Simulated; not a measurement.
**What goes wrong in a band-gap calculation: YCrB4 (Pbam)**

How do typical input mistakes show in the output? The test case is YCrB4 (Pbam).

Main program and level: unnamed code; DFT, LDA, plane waves, PAW.

## Step 1: Starting point

It takes space group Pbam (No. 55, orthorhombic). The conventional cell has a = 5.972 Å, b = 11.460 Å, c = 3.461 Å, α = 90.00°, β = 90.00°, γ = 90.00°. Nearest to Y lie 14 B at 2.62 to 2.76 Å. Nearest to Cr lie 10 B at 2.25 to 2.33 Å and 1 Cr at 2.30 Å. B has 3 B at 1.80 to 1.86 Å and 2 Cr at 2.31 Å and 4 Y at 2.72 to 2.74 Å nearest. B has 3 B at 1.74 to 1.86 Å and 2 Cr at 2.33 Å and 4 Y at 2.66 to 2.76 Å nearest. Nearest to B lie 3 B at 1.71 to 1.74 Å and 4 Cr at 2.25 Å and 2 Y at 2.62 Å. Nearest to B lie 3 B at 1.74 to 1.82 Å and 2 Cr at 2.31 Å and 4 Y at 2.70 to 2.72 Å. Farther neighbours are not listed.

Geometry: measured cell, ions relaxed with LDA. The runs that relaxed it are not among those shown. The default PAW set here is soft_2. Its files were made with PBE.

## Step 2: The sound run: LDA bands

The cheap functional maps the bands first; the places of the edges decide which points the dearer methods must see.

input.yaml

```yaml
crystal:
  lattice:
    - [5.972, 0.0, 0.0]
    - [0.0, 11.46, 0.0]
    - [0.0, 0.0, 3.461]
  atoms:
    - { symbol: "Y", position: [0.1241200582, 0.1503666462, 0.0] }
    - { symbol: "Y", position: [0.8758799418, 0.8496333538, 0.0] }
    - { symbol: "Y", position: [0.6241200582, 0.3496333538, 0.0] }
    - { symbol: "Y", position: [0.3758799418, 0.6503666462, 0.0] }
    - { symbol: Cr, position: [0.1201299701, 0.4217788391, 0.0] }
    - { symbol: Cr, position: [0.8798700299, 0.5782211609, 0.0] }
    - { symbol: Cr, position: [0.6201299701, 0.0782211609, 0.0] }
    - { symbol: Cr, position: [0.3798700299, 0.9217788391, 0.0] }
    - { symbol: B, position: [0.2788787008, 0.3166664432, 0.5] }
    - { symbol: B, position: [0.7211212992, 0.6833335568, 0.5] }
    - { symbol: B, position: [0.7788787008, 0.1833335568, 0.5] }
    - { symbol: B, position: [0.2211212992, 0.8166664432, 0.5] }
    - { symbol: B, position: [0.4755978654, 0.19122572, 0.5] }
    - { symbol: B, position: [0.5244021346, 0.80877428, 0.5] }
    - { symbol: B, position: [0.9755978654, 0.30877428, 0.5] }
    - { symbol: B, position: [0.0244021346, 0.69122572, 0.5] }
    - { symbol: B, position: [0.3876900757, 0.0465439879, 0.5] }
    - { symbol: B, position: [0.6123099243, 0.9534560121, 0.5] }
    - { symbol: B, position: [0.8876900757, 0.4534560121, 0.5] }
    - { symbol: B, position: [0.1123099243, 0.5465439879, 0.5] }
    - { symbol: B, position: [0.3611603249, 0.4674623973, 0.5] }
    - { symbol: B, position: [0.6388396751, 0.5325376027, 0.5] }
    - { symbol: B, position: [0.8611603249, 0.0325376027, 0.5] }
    - { symbol: B, position: [0.1388396751, 0.9674623973, 0.5] }
kpoints:
  mp_grid: { grid: [4, 2, 6] }
  band_path:
    path:
      - [[0.0, 0.0, 0.0], [0.5, 0.0, 0.0], [0.5, 0.5, 0.0], [0.0, 0.5, 0.0], [0.0, 0.0, 0.0], [0.0, 0.0, 0.5], [0.5, 0.0, 0.5], [0.5, 0.5, 0.5], [0.0, 0.5, 0.5], [0.0, 0.0, 0.5]]
      - [[0.5, 0.0, 0.0], [0.5, 0.0, 0.5]]
      - [[0.0, 0.5, 0.0], [0.0, 0.5, 0.5]]
      - [[0.5, 0.5, 0.0], [0.5, 0.5, 0.5]]
    npoints: 10
hamiltonian:
  xc: lda
scf:
  occupations: { method: fermi_dirac, width: 0.02 }
  n_extra_bands: 12
output:
  eigenvalues: true
```

Started as:

```bash
> dft run input.yaml --threads 24 --pin off --max-ram 82944MiB --backend cuda --events-out ev --progress --plain --runs-dir out --devices 1 --max-vram 78GiB
```

Numbers of over 12 decimals in the logs are rounded to 6 here.

The log of the run:

```text
scf.n_extra_bands = 12 over 74 filled bands (N_el = 148.0): the run solves 86 bands
GPUs: using 1 of 1 available (devices: 1).
Engine: dft, aarch64-unknown-linux-gnu
Pseudopotentials: kind: paw
Pseudopotential: Y, paw, valence charge 11, recommended cutoff 420 eV (normal), Y.paw
Pseudopotential: Cr, paw, valence charge 14, recommended cutoff 420 eV (normal), Cr.paw
Pseudopotential: B, paw, valence charge 3, recommended cutoff 420 eV (normal), B.paw
Functional definition: SPW92
  exchange = slater_x
  correlation = pw_c
device memory: the entry about to start is reckoned to put 5.9 GiB on a device that reports 170.7 GiB free (of which the cap on the GPU budget leaves the run 78.0 GiB)
GPU FFT provider: cuFFT
GPU libraries: cuBLAS 13.8.1, cuFFT 12.4.0, cuSOLVER 12.3.2
GPU matrix products: emulated (plane waves: as basis.precision tells), large ones in fixed point in workspaces of 1.00 GiB
Crystal: 24 atoms, lattice volume = 236.868 Å³
Basis set: ecut = 420 eV, 4603 PW (Γ)
Bands: 86, of which v1, the nominal top of the filled ones, is band 74 counted from 1 (73 counted from 0)
Symmetry: 8 space group operations
Space group: Pbam (ITA 55), of the structure as read, at distance tolerance 6.2e-5 Å
k-points: 24 of 48
Non-local potential: Y, projectors of the file, l = 0: 3, l = 1: 2, l = 2: 2, l = 3: 1
Non-local potential: Cr, projectors of the file, l = 0: 3, l = 1: 2, l = 2: 3, l = 3: 1
Non-local potential: B, projectors of the file, l = 0: 2, l = 1: 2, l = 2: 1
PAW form: soft (Blöchl's): semilocal exchange-correlation on the pseudo side does not see the compensation charge
PAW frozen core: Y, regenerated for the run's functional, and the local potential with it (the file was generated under x = pbe(κ = 0.804, μ = 0.219515), c = pbe(β = 0.066725))
PAW frozen core: Cr, regenerated for the run's functional, and the local potential with it (the file was generated under x = pbe(κ = 0.804, μ = 0.219515), c = pbe(β = 0.066725))
PAW frozen core: B, regenerated for the run's functional, and the local potential with it (the file was generated under x = pbe(κ = 0.804, μ = 0.219515), c = pbe(β = 0.066725))
PAW one-centre angular grid: Y, 590 points (default); XC on 64 Gauss nodes
PAW one-centre angular grid: Cr, 590 points (default); XC on 64 Gauss nodes
PAW one-centre angular grid: B, 110 points (default); XC on 64 Gauss nodes
Initial density: superposition of atomic densities (neutral atoms: chi_scale 0, normalization atom), corrected by the library's trained network
Initial wavefunctions: pseudopotential atomic-orbital guess
GPU buffer pool allocated for 76800 grid points (all kernels)
GPU transforms: local potential and band sums: pruned to the plane-wave sphere, on 40×80×24
Functional: x = slater, c = lda
SCF iter   1: F=—  HF=-30687.694413 eV  |F-HF|=—  |Δ(HF+E_count)|=         —  Δρ=1.04e-2  dr2=2.66e-1  ethr=1.77e-3  ⟨swp⟩=5.4  Hψ=7838  notcnv=0
preconditioner: auto → Resta (q_TF=auto, 2.523 Å⁻¹)  ε∞=7.7  [insulator: Δε(μ)=0.237 eV  Ē_g=9.659 eV  σ=0.020 eV  W_gap=0.99  n_scr=70 (ndim 8)  ℏωp=25.1 eV  f_vac=0.000  D(μ)=0.03/eV (n_scr^D=0)  ε∞_Penn≈7.7]
SCF iter   2: F=—  HF=-30687.646953 eV  |F-HF|=—  |Δ(HF+E_count)|=   4.75e-2  Δρ=4.83e-3  dr2=5.29e-2  ethr=1.79e-4  ⟨swp⟩=2.0  Hψ=2614  notcnv=0
SCF iter   3: F=—  HF=-30687.634013 eV  |F-HF|=—  |Δ(HF+E_count)|=   1.29e-2  Δρ=1.05e-3  dr2=3.34e-3  ethr=3.58e-5  ⟨swp⟩=2.2  Hψ=3138  notcnv=0
SCF iter   4: F=—  HF=-30687.634139 eV  |F-HF|=—  |Δ(HF+E_count)|=   1.26e-4  Δρ=2.96e-4  dr2=1.91e-4  ethr=2.26e-6  ⟨swp⟩=2.1  Hψ=2820  notcnv=0
SCF iter   5: F=—  HF=-30687.632630 eV  |F-HF|=—  |Δ(HF+E_count)|=   1.51e-3  Δρ=6.75e-5  dr2=1.01e-5  ethr=1.29e-7  ⟨swp⟩=2.2  Hψ=2765  notcnv=0
SCF iter   6: F=—  HF=-30687.633563 eV  |F-HF|=—  |Δ(HF+E_count)|=   9.33e-4  Δρ=1.20e-5  dr2=2.91e-7  ethr=6.82e-9  ⟨swp⟩=2.4  Hψ=3154  notcnv=0
SCF iter   7: F=-30687.633563 eV  HF=-30687.633563 eV  |F-HF|=2.37e-8  |Δ(HF+E_count)|=   5.18e-8  Δρ=4.68e-6  dr2=2.32e-8  ethr=6.76e-11  ⟨swp⟩=3.0  Hψ=4729  notcnv=0
SCF 1 converged in 7 iterations: F = -30687.633563 eV  dr2 = 2.32e-8
[...]
device memory: the entry about to start is reckoned to put 24.5 GiB on a device that reports 170.6 GiB free (of which the cap on the GPU budget leaves the run 78.0 GiB)
NSCF: frozen V_eff on 124 k-points, pencils in batches of 32, up to order 380
SCF converged after 7 iterations
Free energy (F): -30687.633563 eV
Harris-Foulkes:  -30687.633563 eV  (|F-HF|=2.37e-8)
Internal energy: -30687.633272 eV  (E = F + TS)
E sigma→0 (E₀):  -30687.633418 eV
Entropy (-TS):   -0.000292 eV (-0.012 meV/atom)
Fermi energy:    13.558329 eV
--- Per-component energies (eV) ---
  E_band       = -820.046724
  E_kinetic    = 3397.244332
  E_local      = -9478.093795  (includes V_loc(G=0)·N_el)
  E_nonlocal   = 733.162398
  E_hartree    = 3949.210656
  E_xc         = -1769.985012
  E_vxc        = -2136.639891  (∫ρ·V_xc dr)
  E_paw        = -16620.601531  (= ΣΔE_a)
  E_vpaw       = -1234.140570  (= ΣTr[D̂ρ^β])
  E_aug_tail   = 0.001371  (compensation charges beyond the density's cutoff)
  E_ewald      = -10902.083883
  E_core_change = 3.512191  (= ΣΔE_core)
  E_smearing   = -0.000292  (= −TS)
  E_closure    = -0.000000  (closes the sum)
  Σ components = -30687.633563   (vs F -30687.633563, Δ=0.00e0)
--- Band table (eV; the first three rows and the last of 24) ---
  k-point 0: bands = [... 70 lower, 12.4133, 12.9805, 13.1838, 13.2068, 14.3577, 14.3862, 14.6713, 14.7388, ... 8 higher]
  k-point 1: bands = [... 70 lower, 12.5512, 13.0331, 13.1013, 13.1922, 13.8435, 14.2220, 14.3545, 14.4124, ... 8 higher]
  k-point 2: bands = [... 70 lower, 12.4476, 12.9900, 13.0237, 13.1175, 13.6452, 13.9132, 14.1398, 14.2387, ... 8 higher]
  k-point 23: bands = [... 70 lower, 12.0632, 12.0632, 13.0195, 13.0195, 13.7529, 13.7529, 14.6456, 14.6456, ... 8 higher]
```

The job ended after 2.1 s (1 × NVIDIA GB200 (shared by 2 runs) with 24 threads of Arm Neoverse V2, shared host; peak memory 1.1 GiB; 5.3 s of CPU time).

This step gave:

* filled bands: 74
* gap: 0.1705 eV
* valence top at: k = (0.250, 0.000, 0.000)
* conduction bottom at: k = (0.000, 0.000, 0.333)
* least direct gap: 0.2356 eV

The gap is indirect, with the least direct gap 0.07 eV higher.

## Step 3: Faulty input 1

Changes to input.yaml since step 2:

```diff
@@ -34,7 +34,13 @@
     path:
-      - [[0.0, 0.0, 0.0], [0.5, 0.0, 0.0], [0.5, 0.5, 0.0], [0.0, 0.5, 0.0], [0.0, 0.0, 0.0], [0.0, 0.0, 0.5], [0.5, 0.0, 0.5], [0.5, 0.5, 0.5], [0.0, 0.5, 0.5], [0.0, 0.0, 0.5]]
-      - [[0.5, 0.0, 0.0], [0.5, 0.0, 0.5]]
-      - [[0.0, 0.5, 0.0], [0.0, 0.5, 0.5]]
-      - [[0.5, 0.5, 0.0], [0.5, 0.5, 0.5]]
-    npoints: 10
+      - [0.0, 0.0, 0.0]
+      - [0.5, 0.0, 0.0]
+      - [0.5, 0.5, 0.0]
+      - [0.0, 0.5, 0.0]
+      - [0.0, 0.0, 0.5]
+      - [0.5, 0.0, 0.5]
+      - [0.5, 0.5, 0.5]
+      - [0.0, 0.5, 0.5]
+      - [0.25, 0.0, 0.0]
+      - [0.0, 0.0, 0.3333333333]
+    npoints: 1
 hamiltonian:
@@ -42,4 +48,5 @@
 scf:
-  occupations: { method: fermi_dirac, width: 0.02 }
+  occupations: { method: fixed }
   n_extra_bands: 12
+  max_iter: 2
 output:
```

The log of the run:

```text
scf.n_extra_bands = 12 over 74 filled bands (N_el = 148.0): the run solves 86 bands
GPUs: using 1 of 1 available (devices: 1).
[... 8 set-up lines left out ...]
device memory: the entry about to start is reckoned to put 5.9 GiB on a device that reports 182.5 GiB free (of which the cap on the GPU budget leaves the run 78.0 GiB)
GPU FFT provider: cuFFT
GPU libraries: cuBLAS 13.8.1, cuFFT 12.4.0, cuSOLVER 12.3.2
GPU matrix products: emulated (plane waves: as basis.precision tells), large ones in fixed point in workspaces of 1.00 GiB
Crystal: 24 atoms, lattice volume = 236.868 Å³
Basis set: ecut = 420 eV, 4603 PW (Γ)
Bands: 86, of which v1, the nominal top of the filled ones, is band 74 counted from 1 (73 counted from 0)
[... 2 set-up lines left out ...]
k-points: 24 of 48
[... 12 set-up lines left out ...]
GPU buffer pool allocated for 76800 grid points (all kernels)
GPU transforms: local potential and band sums: pruned to the plane-wave sphere, on 40×80×24
[... 1 set-up line left out ...]
SCF iter   1: F=—  HF=-30687.695339 eV  |F-HF|=—  |Δ(HF+E_count)|=         —  Δρ=1.04e-2  dr2=2.60e-1  ethr=1.77e-3  ⟨swp⟩=9.0  Hψ=17605  notcnv=0
preconditioner: auto → Resta (q_TF=auto, 2.523 Å⁻¹)  ε∞=7.7  [insulator: Δε(μ)=0.237 eV  Ē_g=9.659 eV  n_scr=70 (ndim 8)  ℏωp=25.1 eV  f_vac=0.000  ε∞_Penn≈7.7]
SCF iter   2: F=—  HF=-30687.665513 eV  |F-HF|=—  |Δ(HF+E_count)|=   2.98e-2  Δρ=9.86e-3  dr2=2.23e-1  ethr=1.76e-4  ⟨swp⟩=6.5  Hψ=11309  notcnv=0
Error: did not converge after 2 iterations: dr2 = 2.23e-1 (threshold 1.00e-7), under the density mixer `msr1`, which `scf.mixing.algorithm: auto` chose by the deck's other keys (type `scf.mixing.algorithm: msr1` to keep it); at k-index 8, counted from 0 in this SCF's own list of k-points, the highest band that the last eigensolve's fill by count filled, 13.523380 eV, and the lowest that it left empty, 13.721103 eV, l [...]
```

Run time: 0.84 s. Hardware: 1 × NVIDIA GB200 (shared by 2 runs) with 24 threads; peak memory 1 GiB.

**Question.** What is the fault?

The run stopped without converging, so none of its numbers is a property of the system.

The program's message: “Error: did not converge after 2 iterations: dr2 = 2.23e-1 (threshold 1.00e-7), under the density mixer `msr1`, which `scf.mixing.algorithm: auto` chose by the deck's other keys (type `scf.mixing.algor …”

The fault: too few SCF iterations. The loop ends before the density is self-consistent.

## Step 4: Faulty input 2

Changes to input.yaml since step 3:

```diff
@@ -32,17 +32,4 @@
   mp_grid: { grid: [4, 2, 6] }
-  band_path:
-    path:
-      - [0.0, 0.0, 0.0]
-      - [0.5, 0.0, 0.0]
-      - [0.5, 0.5, 0.0]
-      - [0.0, 0.5, 0.0]
-      - [0.0, 0.0, 0.5]
-      - [0.5, 0.0, 0.5]
-      - [0.5, 0.5, 0.5]
-      - [0.0, 0.5, 0.5]
-      - [0.25, 0.0, 0.0]
-      - [0.0, 0.0, 0.3333333333]
-    npoints: 1
 hamiltonian:
-  xc: lda
+  xc: hse
 scf:
@@ -50,3 +37,2 @@
   n_extra_bands: 12
-  max_iter: 2
 output:
```

The log of the run:

```text
Error: YAML parse error: error: line 34 column 7: hamiltonian.xc: unknown variant `hse`, expected one of `lda`, `lda-pw`, `pw92`, `pbe`, `pbesol`, `rpbe`, `revpbe`, `blyp`, `pbe0`, `revpbe0`, `b3lyp`, `b3lyp5`, `hse06`, `wpbeh`, `hiss`, `lc_wpbe`, `cam_b3lyp`, `hf`, `r2scan`, `r2scanh`, `r2scan0`, `r2scan50`
  --> <input>:34:7
   |
32 |   mp_grid: { grid: [4, 2, 6] }
33 | hamiltonian:
34 |   xc: hse
   |       ^ hamiltonian.xc: unknown variant `hse`, expected one of `lda`, `lda-pw`, `pw92`, `pbe`, `pbesol`, `rpbe`, `revpbe`, `blyp`, `pbe0`, `revpbe0`, `b3lyp`, `b3lyp5`, `hse06`, `wpbeh`, `hiss`, `lc_wpbe`, `cam_b3lyp`, `hf`, `r2scan`, `r2scanh`, `r2scan0`, `r2scan50`
35 | scf:
36 |   occupations: { method: fixed }
   |
```

Wall time 0.02 s (24 threads); peak memory 0.018 GiB.

Question: What is the fault?

The run ended with an error.

The program's message: “Error: YAML parse error: error: line 34 column 7: hamiltonian.xc: unknown variant `hse`, expected one of `lda`, `lda-pw`, `pw92`, `pbe`, `pbesol`, `rpbe`, `revpbe`, `blyp`, `pbe0`, `revpbe0`, `b3lyp`, …”

The fault: a key or word of another program. The word belongs to another program; here the wavefunction cutoff is basis.ecutwfc, the mesh kpoints.mp_grid and the screened hybrid hse06.

## Step 5: Faulty input 3

Changes to input.yaml since step 4:

```diff
@@ -32,8 +32,23 @@
   mp_grid: { grid: [4, 2, 6] }
+  band_path:
+    path:
+      - [0.0, 0.0, 0.0]
+      - [0.5, 0.0, 0.0]
+      - [0.5, 0.5, 0.0]
+      - [0.0, 0.5, 0.0]
+      - [0.0, 0.0, 0.5]
+      - [0.5, 0.0, 0.5]
+      - [0.5, 0.5, 0.5]
+      - [0.0, 0.5, 0.5]
+      - [0.25, 0.0, 0.0]
+      - [0.0, 0.0, 0.3333333333]
+    npoints: 1
 hamiltonian:
-  xc: hse
+  xc: lda
 scf:
-  occupations: { method: fixed }
+  occupations: { method: fermi_dirac, width: 0.05 }
   n_extra_bands: 12
+  max_iter: 60
 output:
   eigenvalues: true
+total_charge: 2
```

The log of the run:

```text
[...]
GPUs: using 1 of 1 available (devices: 1).
[...]
GPU FFT provider: cuFFT
GPU libraries: cuBLAS 13.8.1, cuFFT 12.4.0, cuSOLVER 12.3.2
[...]
Crystal: 24 atoms, lattice volume = 236.868 Å³
Basis set: ecut = 420 eV, 4603 PW (Γ)
Bands: 85, of which v1, the nominal top of the filled ones, is band 73 counted from 1 (72 counted from 0)
[... 1 set-up line left out ...]
[...]
k-points: 24 of 48
[...]
GPU buffer pool allocated for 76800 grid points (all kernels)
[...]
SCF iter   1: F=—  HF=-30719.709024 eV  |F-HF|=—  |Δ(HF+E_count)|=         —  Δρ=1.56e-1  dr2=8.65e1  ethr=1.77e-3  ⟨swp⟩=4.9  Hψ=7726  notcnv=0
[...]
SCF iter   9: F=-30713.914241 eV  HF=-30713.914241 eV  |F-HF|=5.18e-8  |Δ(HF+E_count)|=   1.30e-7  Δρ=5.57e-6  dr2=5.59e-8  ethr=6.85e-11  ⟨swp⟩=4.3  Hψ=5092  notcnv=0
SCF 1 converged in 9 iterations: F = -30713.914241 eV  dr2 = 5.59e-8
[...]
NSCF: frozen V_eff on 10 k-points
SCF converged after 9 iterations
Free energy (F): -30713.914241 eV
[...]
Internal energy: -30713.818159 eV  (E = F + TS)
E sigma→0 (E₀):  -30713.866200 eV
Entropy (-TS):   -0.096082 eV (-4.003 meV/atom)
Fermi energy:    12.923151 eV
[...]
--- Band table (eV; the first three rows and the last of 24) ---
  k-point 0: bands = [... 69 lower, 12.3037, 12.3247, 12.8808, 13.0544, 13.1435, 14.2191, 14.2911, 14.5475, ... 8 higher]
  k-point 1: bands = [... 69 lower, 12.2962, 12.4582, 12.8521, 12.9920, 13.1030, 13.7949, 14.0545, 14.2655, ... 8 higher]
  k-point 2: bands = [... 69 lower, 12.1657, 12.3424, 12.8230, 12.8377, 12.9094, 13.4716, 13.7686, 14.0282, ... 8 higher]
  k-point 23: bands = [... 69 lower, 11.9521, 12.0417, 12.0417, 12.7748, 12.7748, 13.4982, 13.4982, 14.4683, ... 8 higher]
```

Elapsed: 1.6 s, on 1 × NVIDIA GB200 (shared by 2 runs) with 24 threads; peak memory 1.1 GiB.

It printed:

```
Fermi energy     : 12.92 eV
gap              : -0.4691 eV
least direct gap : 0 eV
```

What is wrong here?

The run ended normally, though the input holds a fault or crude settings.

The fault: a charged cell. The added or removed charge fills or empties states, and the cell is no longer the neutral crystal; it is another system. The gap by band count reads -0.47 eV (the bands overlap) against 0.17 eV.

## Step 6: Faulty input 4

Changes to input.yaml since step 5:

```diff
@@ -48,3 +48,3 @@
 scf:
-  occupations: { method: fermi_dirac, width: 0.05 }
+  occupations: { method: fermi_dirac, width: 0.02 }
   n_extra_bands: 12
@@ -53,2 +53,3 @@
   eigenvalues: true
-total_charge: 2
+basis:
+  ecutwfc: 60
```

The log of the run:

```text
Warning: basis.ecutwfc = 60 eV is below the records' recommended 420 eV, and the density's cutoff is lower with it unless basis.ecutrho_ratio is high enough to keep the records' density cutoff: compare with a run at a higher cutoff
[...]
GPUs: using 1 of 1 available (devices: 1).
[...]
GPU FFT provider: cuFFT
GPU libraries: cuBLAS 13.8.1, cuFFT 12.4.0, cuSOLVER 12.3.2
[...]
Crystal: 24 atoms, lattice volume = 236.868 Å³
Basis set: ecut = 60 eV, 257 PW (Γ)
Bands: 86, of which v1, the nominal top of the filled ones, is band 74 counted from 1 (73 counted from 0)
[... 1 set-up line left out ...]
[...]
k-points: 24 of 48
[...]
GPU buffer pool allocated for 4320 grid points (all kernels)
GPU transforms: local potential and band sums: the whole-box path, slower on large boxes, on 15×30×9 (no pruned transform is built for box sides of 9 points)
[...]
SCF iter   1: F=—  HF=-29407.262474 eV  |F-HF|=—  |Δ(HF+E_count)|=         —  Δρ=8.98e-1  dr2=1.59e3  ethr=1.77e-3  ⟨swp⟩=3.6  Hψ=10550  notcnv=0
[...]
SCF iter   9: F=-28240.929162 eV  HF=-28240.929162 eV  |F-HF|=8.19e-9  |Δ(HF+E_count)|=   3.78e-7  Δρ=2.61e-6  dr2=1.47e-8  ethr=6.76e-11  ⟨swp⟩=16.8  Hψ=10336  notcnv=0
SCF 1 converged in 9 iterations: F = -28240.929162 eV  dr2 = 1.47e-8
[...]
SCF converged after 9 iterations
Free energy (F): -28240.929162 eV
[...]
Internal energy: -28240.922553 eV  (E = F + TS)
E sigma→0 (E₀):  -28240.925857 eV
Entropy (-TS):   -0.006609 eV (-0.275 meV/atom)
Fermi energy:    18.718112 eV
[...]
--- Band table (eV; the first three rows and the last of 24) ---
  k-point 0: bands = [... 70 lower, 17.7421, 18.0520, 18.5353, 18.5482, 19.1846, 19.4668, 20.5712, 20.6699, ... 8 higher]
  k-point 1: bands = [... 70 lower, 17.9618, 18.1661, 18.6654, 18.8458, 19.5619, 19.8537, 19.9136, 20.0895, ... 8 higher]
  k-point 2: bands = [... 70 lower, 17.8770, 18.2059, 18.4407, 18.7206, 18.9618, 19.1591, 19.2629, 20.1006, ... 8 higher]
  k-point 23: bands = [... 70 lower, 17.6999, 17.6999, 18.2653, 18.2653, 19.2541, 19.2541, 20.7023, 20.7023, ... 8 higher]
```

Wall time 1.5 s (1 × NVIDIA GB200 (shared by 2 runs) with 24 threads); peak memory 1.1 GiB; 2.9 s of CPU time.

It printed:

- Fermi energy: 18.72 eV
- gap: -0.2727 eV
- least direct gap: 0.1743 eV

What is wrong here?

The run ended normally, though the input holds a fault or crude settings.

The fault: cutoff far too low. The basis can't hold the pseudo-orbitals, so levels and energy are far off. The gap by band count reads -0.27 eV (the bands overlap) against 0.17 eV.

## Step 7: What came out

```yaml
sound_run: gap 0.17 eV
too_few_scf_iterations: not converged
a_key_or_word_of_another_program: refused
a_charged_cell: converged, gap -0.47 eV
cutoff_far_too_low: converged, gap -0.27 eV
```

2 of the 4 faulty inputs ran to the end and printed a gap: a normal exit is no proof of a sound input, and warnings, forces and pressure in the log are worth a look.

[Paths, hosts, dates, memory and timing lines, banners, echoed tables and standing remarks are left out of the program output.]

[Logs are printed without paths, hosts, clocks, repeated set-up lines and the standing remarks that a program may print on its own settings, such as how far it seeks lower states.]

[Runs of the session that timed out or met a known fault of the program may be left out.]

[Cells called generated may have been cut or substituted from an entry of the Crystallography Open Database or the Materials Project.]

[Hosts, paths, dates, database ids (printed as entryN), source tags and the programs' standing remarks are cut or masked in the printed files.]
